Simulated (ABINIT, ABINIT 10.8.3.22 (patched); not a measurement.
# TlBr (Pm-3m): changed settings of a GW run in ABINIT

What do changed inputs do to GW on TlBr (Pm-3m)?

Main program and level: ABINIT 10.8.3.22 (patched build); PBE and many-body steps on it, plane waves.

Most raw output is cut from this account.

**1. Set-up**

The structure is cubic, space group Pm-3m (No. 221). Conventional cell: a = 3.980 Å, b = 3.980 Å, c = 3.980 Å, α = 90.00°, β = 90.00°, γ = 90.00°. Nearest to Tl lie 8 Br at 3.45 Å. Nearest to Br lie 8 Tl at 3.45 Å. Farther neighbours and most contacts between anions are not listed.

The cell and positions come from the Crystallography Open Database and are kept as given unless a step says otherwise. Spin-orbit coupling is left out unless a step names it.

**2. Screening, 2×2×2 mesh, 57 bands, screening to 122.5 eV**

This step: ABINIT 10.8.3.22 (patched build); RPA screening on PBE, plane waves, norm-conserving pseudopotentials.

The RPA dielectric matrix is built and inverted for each q.

File run.abi:

```
acell 3*1.0 Angstrom
rprim 
  3.980000000000 0.000000000000 0.000000000000
  0.000000000000 3.980000000000 0.000000000000
  0.000000000000 0.000000000000 3.980000000000
ntypat 2
znucl 81 35
natom 2
typat 1 2
xred 
  0.000000000000 0.000000000000 0.000000000000
  0.500000000000 0.500000000000 0.500000000000
pp_dirpath "pseudos"
pseudos "Tl.upf, Br.upf"
ecut 27
ngkpt 2 2 2
nshiftk 1
shiftk 0 0 0
kptopt 1
chksymbreak 0
istwfk *1
occopt 1
irdwfk 1
optdriver 3
nband 57
ecuteps 4.5
inclvkb 2
awtr 1
symchi 1
indata_prefix "in"
outdata_prefix "out"
tmpdata_prefix "tmp"
```

Started as:

```console
abinit run.abi > log
```

Run time: 4.8 s. Hardware: 1 MPI rank of Arm Neoverse V2, shared host; peak memory 0.13 GiB.

This step gave:

- ε∞ with local fields, on this mesh, along the program's q direction: 15.98
- the same without local fields: 18.18
- plasma frequency: 20.91 eV
- plane waves in the screening matrix: 179

Local fields lower ε∞ by 12 %. On a Γ-centred mesh this coarse the value itself is usually too large, while a short band sum pulls it down.

**3. Base**

The self-energy is evaluated for the states that the input lists, and the levels follow from it, in one-shot runs by the linearised quasiparticle equation.

This step: G0W0 on PBE, plane waves, norm-conserving pseudopotentials.

run.abi: that of step 2 with these lines changed.

```diff
@@ -23,8 +23,17 @@
 irdwfk 1
-optdriver 3
+optdriver 4
 nband 57
+gwcalctyp 0
+ecutsigx 27
+symsigma 1
+nkptgw 2
+kptgw 
+  0.5000000000 0.0000000000 0.0000000000
+  0.0000000000 0.0000000000 0.0000000000
+bdgw 
+  8 13
+  8 12
 ecuteps 4.5
-inclvkb 2
-awtr 1
-symchi 1
+irdscr 1
+ppmodel 1
 indata_prefix "in"
```

Started as:

```console
abinit run.abi > log
```

Run time: 6 s. Hardware: 1 MPI rank; peak memory 0.14 GiB.

This step gave:

```yaml
g0w0_gap_on_the_points_computed: 2.362 eV
starting_gap_on_the_mesh: 1.863 eV
k_of_the_valence_top: 0.5, 0, 0
k_of_the_conduction_bottom: 0.5, 0, 0
z_at_the_valence_top: 0.792
z_at_the_conduction_bottom: 0.815
least_direct_g0w0_gap_on_the_computed_points: 2.362 eV
```

The gap on the mesh goes from 1.86 eV to 2.36 eV, a correction of +0.50 eV.

**4. Coulomb singularity**

run.abi: that of step 3 with these lines changed.

```diff
@@ -38,2 +38,3 @@
 ppmodel 1
+gw_icutcoul 3
 indata_prefix "in"
```

Started as:

```console
abinit run.abi > log
```

The job ended after 5.8 s (1 MPI rank; peak memory 0.14 GiB).

Numbers from this step:

- G0W0 gap on the points computed: 2.353 eV
- starting gap on the mesh: 1.863 eV
- k of the valence top: 0.5, 0, 0
- k of the conduction bottom: 0.5, 0, 0
- Z at the valence top: 0.798
- Z at the conduction bottom: 0.821
- least direct G0W0 gap on the computed points: 2.353 eV

Against G0W0 in ABINIT (2×2×2 mesh, 57 bands, screening to 122.5 eV, Godby-Needs plasmon pole), the gap moves by −0.009 eV.

**5. Side by side**

Times are wall times on 1 MPI rank of Arm Neoverse V2, shared host, good to a factor of about two. A run's time includes the screening step that it read.

```csv
run,mesh,bands,screening cutoff (eV),DFT gap (eV),gap on the mesh (eV),direct (eV),ε∞ used,time
base,2×2×2,57,122.5,1.863,2.362,2.362,15.98,11 s
Coulomb singularity,2×2×2,57,122.5,1.863,2.353,2.353,15.98,11 s
```

**6. Results**

```
base                : 2.362 eV
Coulomb singularity : 2.353 eV
known limits        : not at the basis limit; exchange with frozen shells missing; no spin-orbit coupling; coarse k mesh
```

Coulomb singularity: −0.009 eV against base (keys changed: gw_icutcoul). Bands and cutoff are finite, so the gap is not at the basis limit. The miss can reach some tenths of an eV and take either sign; the mesh is an error of its own. In the G0W0 runs levels were corrected at 2 k points alone, so a gap called «on the mesh» is the least over those, and an edge elsewhere would be missed. The 2×2×2 mesh is coarse for this cell, which bears on the long-range parts of exchange and screening. Where an edge is built on 6p states of lead, bismuth or thallium, scalar-relativistic gaps usually stand too wide, by a few tenths to over one eV. The norm-conserving file of at least one element keeps a d shell over frozen s and p shells of the same row. Exchange with those shells is missing from the self-energy, an error of 0.3 to 0.9 eV in cases checked, whose sign depends on which edge lies on those atoms. The many-body steps are scalar-relativistic: spin-orbit coupling is not in them.

[Paths, hosts, dates, memory and timing lines, banners, echoed tables and standing remarks are left out of the program output.]

[Logs are printed without paths, hosts, clocks, repeated set-up lines and the standing remarks that a program may print on its own settings, such as how far it seeks lower states.]

[Runs of the session that timed out or met a known fault of the program may be left out.]

[Hosts, paths, dates, database ids (printed as entryN), source tags and the programs' standing remarks are cut or masked in the printed files.]

[G0W0 gaps are taken among the corrected bands and points alone; a level outside them can change the order at an edge.]

[Where the unnamed code stands beside ABINIT at settings called matched, ABINIT's density can come from a denser mesh and the files from another edition; pairs whose starting gaps differed by over 0.03 eV were left out, so agreement reads better than it is.]
